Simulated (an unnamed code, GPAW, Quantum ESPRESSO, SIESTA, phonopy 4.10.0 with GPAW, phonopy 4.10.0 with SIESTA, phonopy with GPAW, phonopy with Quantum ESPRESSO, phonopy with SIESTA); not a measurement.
# GaN (P6_3mc): zone-centre modes from displaced atoms, part 2 of 2

Wanted: relaxed cell and Γ modes of GaN (P6_3mc), from more than one program.

Quantum ESPRESSO 7.5; DFT LDA, scalar-relativistic, plane waves, JTH PAW pseudopotentials (first level; the others are named where they enter).

So far, highest optical zone-centre mode (no LO-TO term) (cm⁻¹): step 5 (from forces to phonons, Quantum ESPRESSO LDA (own cell)) 700.

The database entry behind the starting cell differs from later determinations by our own check (about 0.3 % short, ideal inner coordinate), so it need not match the best structure at ambient conditions.

### 8. From forces to phonons, GPAW LDA (own cell)

Level of this step: DFT LDA, scalar-relativistic, plane waves, GPAW PAW setups (phonopy 4.10.0 with GPAW).

Input file phonons.py:

```python
import numpy as np
import phonopy

ph = phonopy.load('phonopy_disp.yaml', produce_fc=False, is_nac=False)
f = np.load('forces.npy')
ph.forces = f - f.mean(axis=1, keepdims=True)
ph.produce_force_constants()
ph.symmetrize_force_constants()
ph.run_qpoints([[0, 0, 0]])
print('THz', np.round(ph.qpoints.frequencies[0], 3))
ph.set_irreps([0, 0, 0], degeneracy_tolerance=0.05)
ph.show_irreps()
```

On the command line:

```bash
$ python phonons.py
```

Output:

```text
THz [-0.     0.     0.     4.101  4.101 10.361 17.332 18.019 18.019 18.244
 18.244 21.705]

-------------------------------
  Irreducible representations
-------------------------------
q-point: [0. 0. 0.]
Point group: 6mm
Point group at q-point: 6mm

Original rotation matrices:

     1         2         3         4         5         6
 --------  --------  --------  --------  --------  --------
  1  0  0   1 -1  0   0 -1  0  -1  0  0  -1  1  0   0  1  0
  0  1  0   1  0  0   1 -1  0   0 -1  0  -1  0  0  -1  1  0
  0  0  1   0  0  1   0  0  1   0  0  1   0  0  1   0  0  1

     7         8         9        10        11        12
 --------  --------  --------  --------  --------  --------
  0  1  0   1  0  0   1 -1  0   0 -1  0  -1  0  0  -1  1  0
  1  0  0   1 -1  0   0 -1  0  -1  0  0  -1  1  0   0  1  0
  0  0  1   0  0  1   0  0  1   0  0  1   0  0  1   0  0  1

Transformation matrix:

 1.000  0.000  0.000
 0.000  1.000  0.000
 0.000  0.000  1.000

Rotation matrices after transformation matrix:

     E        C6        C3        C2        C3        C6
 --------  --------  --------  --------  --------  --------
  1  0  0   1 -1  0   0 -1  0  -1  0  0  -1  1  0   0  1  0
  0  1  0   1  0  0   1 -1  0   0 -1  0  -1  0  0  -1  1  0
  0  0  1   0  0  1   0  0  1   0  0  1   0  0  1   0  0  1

    sgd       sgv       sgd       sgv       sgd       sgv
 --------  --------  --------  --------  --------  --------
  0  1  0   1  0  0   1 -1  0   0 -1  0  -1  0  0  -1  1  0
  1  0  0   1 -1  0   0 -1  0  -1  0  0  -1  1  0   0  1  0
  0  0  1   0  0  1   0  0  1   0  0  1   0  0  1   0  0  1

Character table:

  1 (  -0.000): Not found. Try adjusting tolerance value in IRREPS.
    ( 3,   0.0) ( 2,   0.0) ( 0,   0.0) ( 1, 180.0) ( 0,   0.0) ( 2,   0.0)
    ( 1,   0.0) ( 1,   0.0) ( 1,   0.0) ( 1,   0.0) ( 1,   0.0) ( 1,   0.0)

  4 (   4.101): E2
    ( 2,   0.0) ( 1, 180.0) ( 1, 180.0) ( 2,   0.0) ( 1, 180.0) ( 1, 180.0)
    ( 0,   0.0) ( 0,   0.0) ( 0,   0.0) ( 0,   0.0) ( 0,   0.0) ( 0,   0.0)

  6 (  10.361): B1
    ( 1,   0.0) ( 1, 180.0) ( 1,   0.0) ( 1, 180.0) ( 1,   0.0) ( 1, 180.0)
    ( 1, 180.0) ( 1,   0.0) ( 1, 180.0) ( 1,   0.0) ( 1, 180.0) ( 1,   0.0)

  7 (  17.332): A1
    ( 1,   0.0) ( 1,   0.0) ( 1,   0.0) ( 1,   0.0) ( 1,   0.0) ( 1,   0.0)
    ( 1,   0.0) ( 1,   0.0) ( 1,   0.0) ( 1,   0.0) ( 1,   0.0) ( 1,   0.0)

  8 (  18.019): E1
    ( 2,   0.0) ( 1,   0.0) ( 1, 180.0) ( 2, 180.0) ( 1, 180.0) ( 1,   0.0)
    ( 0,   0.0) ( 0,   0.0) ( 0,   0.0) ( 0,   0.0) ( 0,   0.0) ( 0,   0.0)

 10 (  18.244): E2
    ( 2,   0.0) ( 1, 180.0) ( 1, 180.0) ( 2,   0.0) ( 1, 180.0) ( 1, 180.0)
    ( 0,   0.0) ( 0,   0.0) ( 0,   0.0) ( 0,   0.0) ( 0,   0.0) ( 0,   0.0)

 12 (  21.705): B1
    ( 1,   0.0) ( 1, 180.0) ( 1,   0.0) ( 1, 180.0) ( 1,   0.0) ( 1, 180.0)
    ( 1, 180.0) ( 1,   0.0) ( 1, 180.0) ( 1,   0.0) ( 1, 180.0) ( 1,   0.0)
```

Worked out from the results:

- highest optical zone-centre mode (no LO-TO term): 724 cm⁻¹
- lowest optical zone-centre mode: 136.8 cm⁻¹

No LO-TO term; unit eigenvectors of the mass-weighted matrix. Modes at Γ, with each element's share of the kinetic energy:

```tsv
mode	frequency (cm⁻¹)	Ga %	N %
1	0.0	83	17
2	0.0	83	17
3	0.0	83	17
4	136.8	87	13
5	136.8	87	13
6	345.6	99	1
7	578.1	17	83
8	601.0	17	83
9	601.0	17	83
10	608.5	13	87
11	608.5	13	87
12	724.0	1	99
```

The highest optical mode goes from 700 cm⁻¹ in the first level to 724 cm⁻¹, in a cell 4.0 % larger.

### 9. Side by side: Quantum ESPRESSO LDA JTH PAW 50 (own cell) and GPAW LDA 650 (own cell)

Modes are matched by rank at each shared wavevector, so modes of unlike symmetry can be paired where their order differs.

Numbers from this step:

```yaml
root_mean_square_difference: 30.34 cm⁻¹
largest_difference: 40.06 cm⁻¹
```

Mode numbers are those of the first run; the acoustic modes at Γ are left out. Frequencies side by side, by row:

```tsv
q (reciprocal lattice)	mode	Quantum ESPRESSO LDA JTH PAW 50 (own cell) (cm⁻¹)	GPAW LDA 650 (own cell) (cm⁻¹)
0 0 0	4	139.5	136.8
0 0 0	5	139.5	136.8
0 0 0	6	336.8	345.6
0 0 0	7	539.2	578.1
0 0 0	8	561	601
0 0 0	9	561	601
0 0 0	10	570.6	608.5
0 0 0	11	570.6	608.5
0 0 0	12	699.6	724
```

The largest difference on the solved modes is 40.1 cm⁻¹, 5.7 % of the first level's highest frequency, between 561 and 601 cm⁻¹ as paired by rank.

### 10. The level's own cell, SIESTA LDA DZP

A level has its own equilibrium cell, which is sought here; levels that aren't relaxed below take the first one's cell. Strictly confined atomic orbitals (DZP) keep the basis small; forces then carry an error of the basis and a ripple from the real-space grid.

This step: DFT LDA, numerical atomic orbitals (DZP), PseudoDojo norm-conserving pseudopotentials converted to PSML (SIESTA 5.4.2).

Input file relax.py:

```python
import os
import numpy as np
from ase.io import read, write
from ase.units import Rydberg
from ase.calculators.siesta import Siesta
from ase.calculators.siesta.parameters import Species
from ase.constraints import FixSymmetry
from ase.optimize import BFGS
from ase.filters import FrechetCellFilter

def calculator(label):
    return Siesta(label='siesta', directory=label, command='mpirun -n 4 siesta < PREFIX.fdf > PREFIX.out', xc='PW92', basis_set='DZP',
                  energy_shift=0.005 * Rydberg, mesh_cutoff=800 * Rydberg, spin='non-polarized', pseudo_path=os.path.abspath('pseudo'), symlink_pseudos=True,
                  species=[Species(symbol=e, basis_set='DZP', pseudopotential=e + '.psml') for e in ['Ga', 'N']],
                  fdf_arguments={'kgrid.MonkhorstPack': ['9 0 0 0.0', '0 9 0 0.0', '0 0 6 0.0'], 'SCF.DM.Tolerance': 1e-6, 'MaxSCFIterations': 200, 'SCF.MustConverge': True,
                                 'ElectronicTemperature': '0.01 eV', 'SCF.Mixer.Weight': 0.2, 'SCF.Mixer.History': 8, 'Diag.ParallelOverK': True,
                                 'Grid.CellSampling': ['0.5 0.5 0.0', '0.5 0.0 0.5', '0.0 0.5 0.5']})

atoms = read('POSCAR')
atoms.set_constraint(FixSymmetry(atoms, symprec=1e-3))
atoms.calc = calculator('relax')
opt = BFGS(FrechetCellFilter(atoms), trajectory='relax.traj')
if not opt.run(fmax=0.002, steps=80):
    raise RuntimeError('relaxation not converged')
print('cell', atoms.cell.cellpar().round(4), 'volume per atom', round(atoms.get_volume() / len(atoms), 4))
```

Input file POSCAR:

```
Ga N 
 1.0000000000000000
     3.1519407976763700    0.0000000000000000    0.0000000000000000
    -1.5759703988381850    2.7296608020123241    0.0000000000000000
     0.0000000000000000    0.0000000000000000    5.1390982000000003
 Ga  N  
   2   2
Direct
  0.3333333333333333  0.6666666666666666 -0.0006948000000000
  0.6666666666666666  0.3333333333333333  0.4993052000000000
  0.3333333333333333  0.6666666666666666  0.3756948000000000
  0.6666666666666666  0.3333333333333333  0.8756948000000000
```

On the command line:

```bash
$ python relax.py
```

Output:

```text
[clock times left out]
Step          Energy          fmax
BFGS:    0    -4720.841673        0.217557
BFGS:    1    -4720.843384        0.183947
BFGS:    2    -4720.847837        0.004722
[...]
BFGS:    6    -4720.847842        0.002951
BFGS:    7    -4720.847842        0.001952
cell [  3.1676   3.1676   5.1651  90.      90.     120.    ] volume per atom 11.2205
```

Step by step:

```tsv
step	energy less that of the first step (eV)	largest force (eV/Å)	volume (Å³)
1	0.0000	0.0031	44.22
2	-0.0017	0.0016	44.31
3	-0.0062	0.0041	44.87
4	-0.0062	0.0029	44.88
5	-0.0062	0.0018	44.88
6	-0.0062	0.0011	44.88
7	-0.0062	0.0019	44.88
8	-0.0062	0.0019	44.88
```

```tsv
conventional cell, symmetrised	before	after	change
a (Å)	3.152	3.168	+0.5 %
b (Å)	3.152	3.168	+0.5 %
c (Å)	5.139	5.165	+0.5 %
volume (Å³/atom)	11.05	11.22	+1.5 %
```

The relaxed structure:

```
Ga N
1.0
     3.16762    0.00000    0.00000
    -1.58381    2.74324    0.00000
     0.00000    0.00000    5.16507
Ga N
2 2
Direct
  0.33333 0.66667 0.99930
  0.66667 0.33333 0.49930
  0.33333 0.66667 0.37573
  0.66667 0.33333 0.87573
```

Worked out from the results:

```
volume per atom : 11.22 Å³
```

Its volume is 1.5 % above that of the first level.

### 11. Displaced cells, SIESTA LDA DZP (own cell)

Input file forces.py:

```python
import os
import numpy as np
from ase.io import read, write
from ase.units import Rydberg
from ase.calculators.siesta import Siesta
from ase.calculators.siesta.parameters import Species
from glob import glob

def calculator(label):
    return Siesta(label='siesta', directory=label, command='mpirun -n 4 siesta < PREFIX.fdf > PREFIX.out', xc='PW92', basis_set='DZP',
                  energy_shift=0.005 * Rydberg, mesh_cutoff=800 * Rydberg, spin='non-polarized', pseudo_path=os.path.abspath('pseudo'), symlink_pseudos=True,
                  species=[Species(symbol=e, basis_set='DZP', pseudopotential=e + '.psml') for e in ['Ga', 'N']],
                  fdf_arguments={'kgrid.MonkhorstPack': ['9 0 0 0.0', '0 9 0 0.0', '0 0 6 0.0'], 'SCF.DM.Tolerance': 1e-6, 'MaxSCFIterations': 200, 'SCF.MustConverge': True,
                                 'ElectronicTemperature': '0.01 eV', 'SCF.Mixer.Weight': 0.2, 'SCF.Mixer.History': 8, 'Diag.ParallelOverK': True,
                                 'Grid.CellSampling': ['0.5 0.5 0.0', '0.5 0.0 0.5', '0.0 0.5 0.5']})

forces = []
for name in sorted(glob('POSCAR-*')):
    atoms = read(name, format='vasp')
    atoms.calc = calculator(name.replace('POSCAR', 'disp'))
    forces.append(atoms.get_forces())
    print(name, 'energy', round(atoms.get_potential_energy(), 6), 'eV  largest force', round(float(abs(forces[-1]).max()), 5), 'eV/A', flush=True)
np.save('forces.npy', np.array(forces))
```

Input file POSCAR:

```
Ga N 
 1.0000000000000000
     3.1676215065969378    0.0000000000000000    0.0000000000000000
    -1.5838107782984689    2.7432406798531281    0.0000000000000000
     0.0000000000000000    0.0000000000000000    5.1650745999999996
 Ga  N  
   2   2
Direct
  0.3333333333333333  0.6666666666666666 -0.0007022000000000
  0.6666666666666665  0.3333333333333333  0.4992978000000001
  0.3333333333333333  0.6666666666666666  0.3757335000000000
  0.6666666666666665  0.3333333333333333  0.8757335000000001
```

Input file displace.py:

```python
import phonopy
from phonopy.interface.calculator import read_crystal_structure, write_supercells_with_displacements

cell, info = read_crystal_structure('POSCAR', interface_mode='vasp')
ph = phonopy.Phonopy(cell, supercell_matrix=[1, 1, 1], primitive_matrix='P')
ph.generate_displacements(distance=0.02)
write_supercells_with_displacements('vasp', ph.supercell, ph.supercells_with_displacements)
ph.save('phonopy_disp.yaml')
print(len(ph.supercells_with_displacements), 'displaced supercells of', len(ph.supercell), 'atoms')
```

On the command line:

```bash
$ python displace.py
$ python forces.py
```

Output:

```text
POSCAR-001 energy -4720.843916 eV  largest force 0.37533 eV/A
POSCAR-002 energy -4720.84394 eV  largest force 0.35819 eV/A
POSCAR-003 energy -4720.84431 eV  largest force 0.31425 eV/A
POSCAR-004 energy -4720.844303 eV  largest force 0.32821 eV/A
```

Worked out from the results:

- net force left over, by displaced cell: 6.90e-4, 5.70e-4, 0.00153, 0.00114 eV/Å

The largest force components lie between 0.31 and 0.38 eV/Å.

### 12. From forces to phonons, SIESTA LDA DZP (own cell)

phonons.py is that of step 8.

On the command line:

```bash
$ python phonons.py
```

Output:

```text
THz [-0.     0.     0.     4.061  4.061 10.229 16.414 17.086 17.086 17.295
 17.295 20.843]

-------------------------------
  Irreducible representations
-------------------------------
q-point: [0. 0. 0.]
Point group: 6mm
Point group at q-point: 6mm

Original rotation matrices:

     1         2         3         4         5         6
 --------  --------  --------  --------  --------  --------
  1  0  0   1 -1  0   0 -1  0  -1  0  0  -1  1  0   0  1  0
  0  1  0   1  0  0   1 -1  0   0 -1  0  -1  0  0  -1  1  0
  0  0  1   0  0  1   0  0  1   0  0  1   0  0  1   0  0  1

     7         8         9        10        11        12
 --------  --------  --------  --------  --------  --------
[...]
Transformation matrix:

 1.000  0.000  0.000
 0.000  1.000  0.000
 0.000  0.000  1.000

Rotation matrices after transformation matrix:

     E        C6        C3        C2        C3        C6
 --------  --------  --------  --------  --------  --------
[...]
sgd       sgv       sgd       sgv       sgd       sgv
 --------  --------  --------  --------  --------  --------
[...]
1  0  0   1 -1  0   0 -1  0  -1  0  0  -1  1  0   0  1  0
  0  0  1   0  0  1   0  0  1   0  0  1   0  0  1   0  0  1

Character table:

  1 (  -0.000): Not found. Try adjusting tolerance value in IRREPS.
    ( 3,   0.0) ( 2,   0.0) ( 0,   0.0) ( 1, 180.0) ( 0,   0.0) ( 2,   0.0)
    ( 1,   0.0) ( 1,   0.0) ( 1,   0.0) ( 1,   0.0) ( 1,   0.0) ( 1,   0.0)

  4 (   4.061): E2
    ( 2,   0.0) ( 1, 180.0) ( 1, 180.0) ( 2,   0.0) ( 1, 180.0) ( 1, 180.0)
[...]
6 (  10.229): B1
[...]
7 (  16.414): A1
[...]
8 (  17.086): E1
[...]
10 (  17.295): E2
[...]
12 (  20.843): B1
    ( 1,   0.0) ( 1, 180.0) ( 1,   0.0) ( 1, 180.0) ( 1,   0.0) ( 1, 180.0)
    ( 1, 180.0) ( 1,   0.0) ( 1, 180.0) ( 1,   0.0) ( 1, 180.0) ( 1,   0.0)
```

Worked out from the results:

* highest optical zone-centre mode (no LO-TO term): 695.2 cm⁻¹
* lowest optical zone-centre mode: 135.5 cm⁻¹

No LO-TO term; unit eigenvectors of the mass-weighted matrix. Modes at Γ, with each element's share of the kinetic energy:

```tsv
mode	frequency (cm⁻¹)	Ga %	N %
1	0.0	83	17
2	0.0	83	17
3	0.0	83	17
4	135.5	87	13
5	135.5	87	13
6	341.2	100	0
7	547.5	17	83
8	569.9	17	83
9	569.9	17	83
10	576.9	13	87
11	576.9	13	87
12	695.2	0	100
```

The highest optical mode goes from 700 cm⁻¹ in the first level to 695 cm⁻¹, in a cell 1.5 % larger, which alone would push it that way.

### 13. The two compared: Quantum ESPRESSO LDA JTH PAW 50 (own cell) and SIESTA LDA DZP (own cell)

Modes are paired by rank here, not by symmetry.

Numbers from this step:

* root-mean-square difference: 6.49 cm⁻¹
* largest difference: 8.94 cm⁻¹

Mode numbers are those of the first run; the acoustic modes at Γ are left out. Frequencies side by side, by row:

```tsv
q (reciprocal lattice)	mode	Quantum ESPRESSO LDA JTH PAW 50 (own cell) (cm⁻¹)	SIESTA LDA DZP (own cell) (cm⁻¹)
0 0 0	4	139.5	135.5
0 0 0	5	139.5	135.5
0 0 0	6	336.8	341.2
0 0 0	7	539.2	547.5
0 0 0	8	561	569.9
0 0 0	9	561	569.9
0 0 0	10	570.6	576.9
0 0 0	11	570.6	576.9
0 0 0	12	699.6	695.2
```

The largest difference on the solved modes is 8.9 cm⁻¹, 1.3 % of the first level's highest frequency, between 561 and 570 cm⁻¹ as paired by rank.

### 14. The ladder

Results are set side by side.

Optical modes at the zone centre, no LO-TO term. Levels:

```tsv
level	volume (Å³/atom)	highest (cm⁻¹)	median (cm⁻¹)	lowest optical (cm⁻¹)	imaginary modes
Quantum ESPRESSO LDA JTH PAW 50 (own cell)	11.05	699.6	561	139.5	0
GPAW LDA 650 (own cell)	11.5	724	601	136.8	0
SIESTA LDA DZP (own cell)	11.22	695.2	569.9	135.5	0
```

The highest mode spans 695.2 to 724.0 cm⁻¹ over the rows.

### 15. Summary of results

* space group after relaxation: P6_3mc
* highest and lowest optical mode, Quantum ESPRESSO LDA JTH PAW 50 (own cell): 700 and 140 cm⁻¹
* highest and lowest optical mode, GPAW LDA 650 (own cell): 724 and 137 cm⁻¹
* highest and lowest optical mode, SIESTA LDA DZP (own cell): 695 and 136 cm⁻¹
* highest optical zone-centre mode (no LO-TO term) (first level): 699.6 cm⁻¹

With Quantum ESPRESSO LDA the optical modes of GaN at the zone centre run from 139 to 700 cm⁻¹, so it is stable at Γ. Without the LO-TO term the highest polar mode is the transverse one. Each in its own relaxed cell, SIESTA LDA DZP misses Quantum ESPRESSO LDA JTH PAW 50 by 0.93 %, and GPAW LDA 650, the farthest, misses it by 4.3 % of its highest frequency (root mean square). GPAW LDA 650 (own cell) and SIESTA LDA DZP (own cell) stand 3.6 % apart by the same measure. Where modes are paired by rank, a crossing of modes can hide larger changes than these shares show. No row of the table has an imaginary mode at the zone centre; other wavevectors were not solved. No LO-TO term was added to the displaced-cell results, so polar modes near Γ lack their splitting. These are harmonic frequencies at zero temperature: anharmonic shifts and linewidths and thermal expansion are left out. The unnamed code's run uses PAW files made for PBE under another functional.

[Host names and launcher messages were left out of these logs when they were recorded.]

[Logs are printed without paths, hosts, clocks, repeated set-up lines and the standing remarks that a program may print on its own settings, such as how far it seeks lower states.]

[Hosts, paths, dates, database ids (printed as entryN), source tags and the programs' standing remarks are cut or masked in the printed files.]
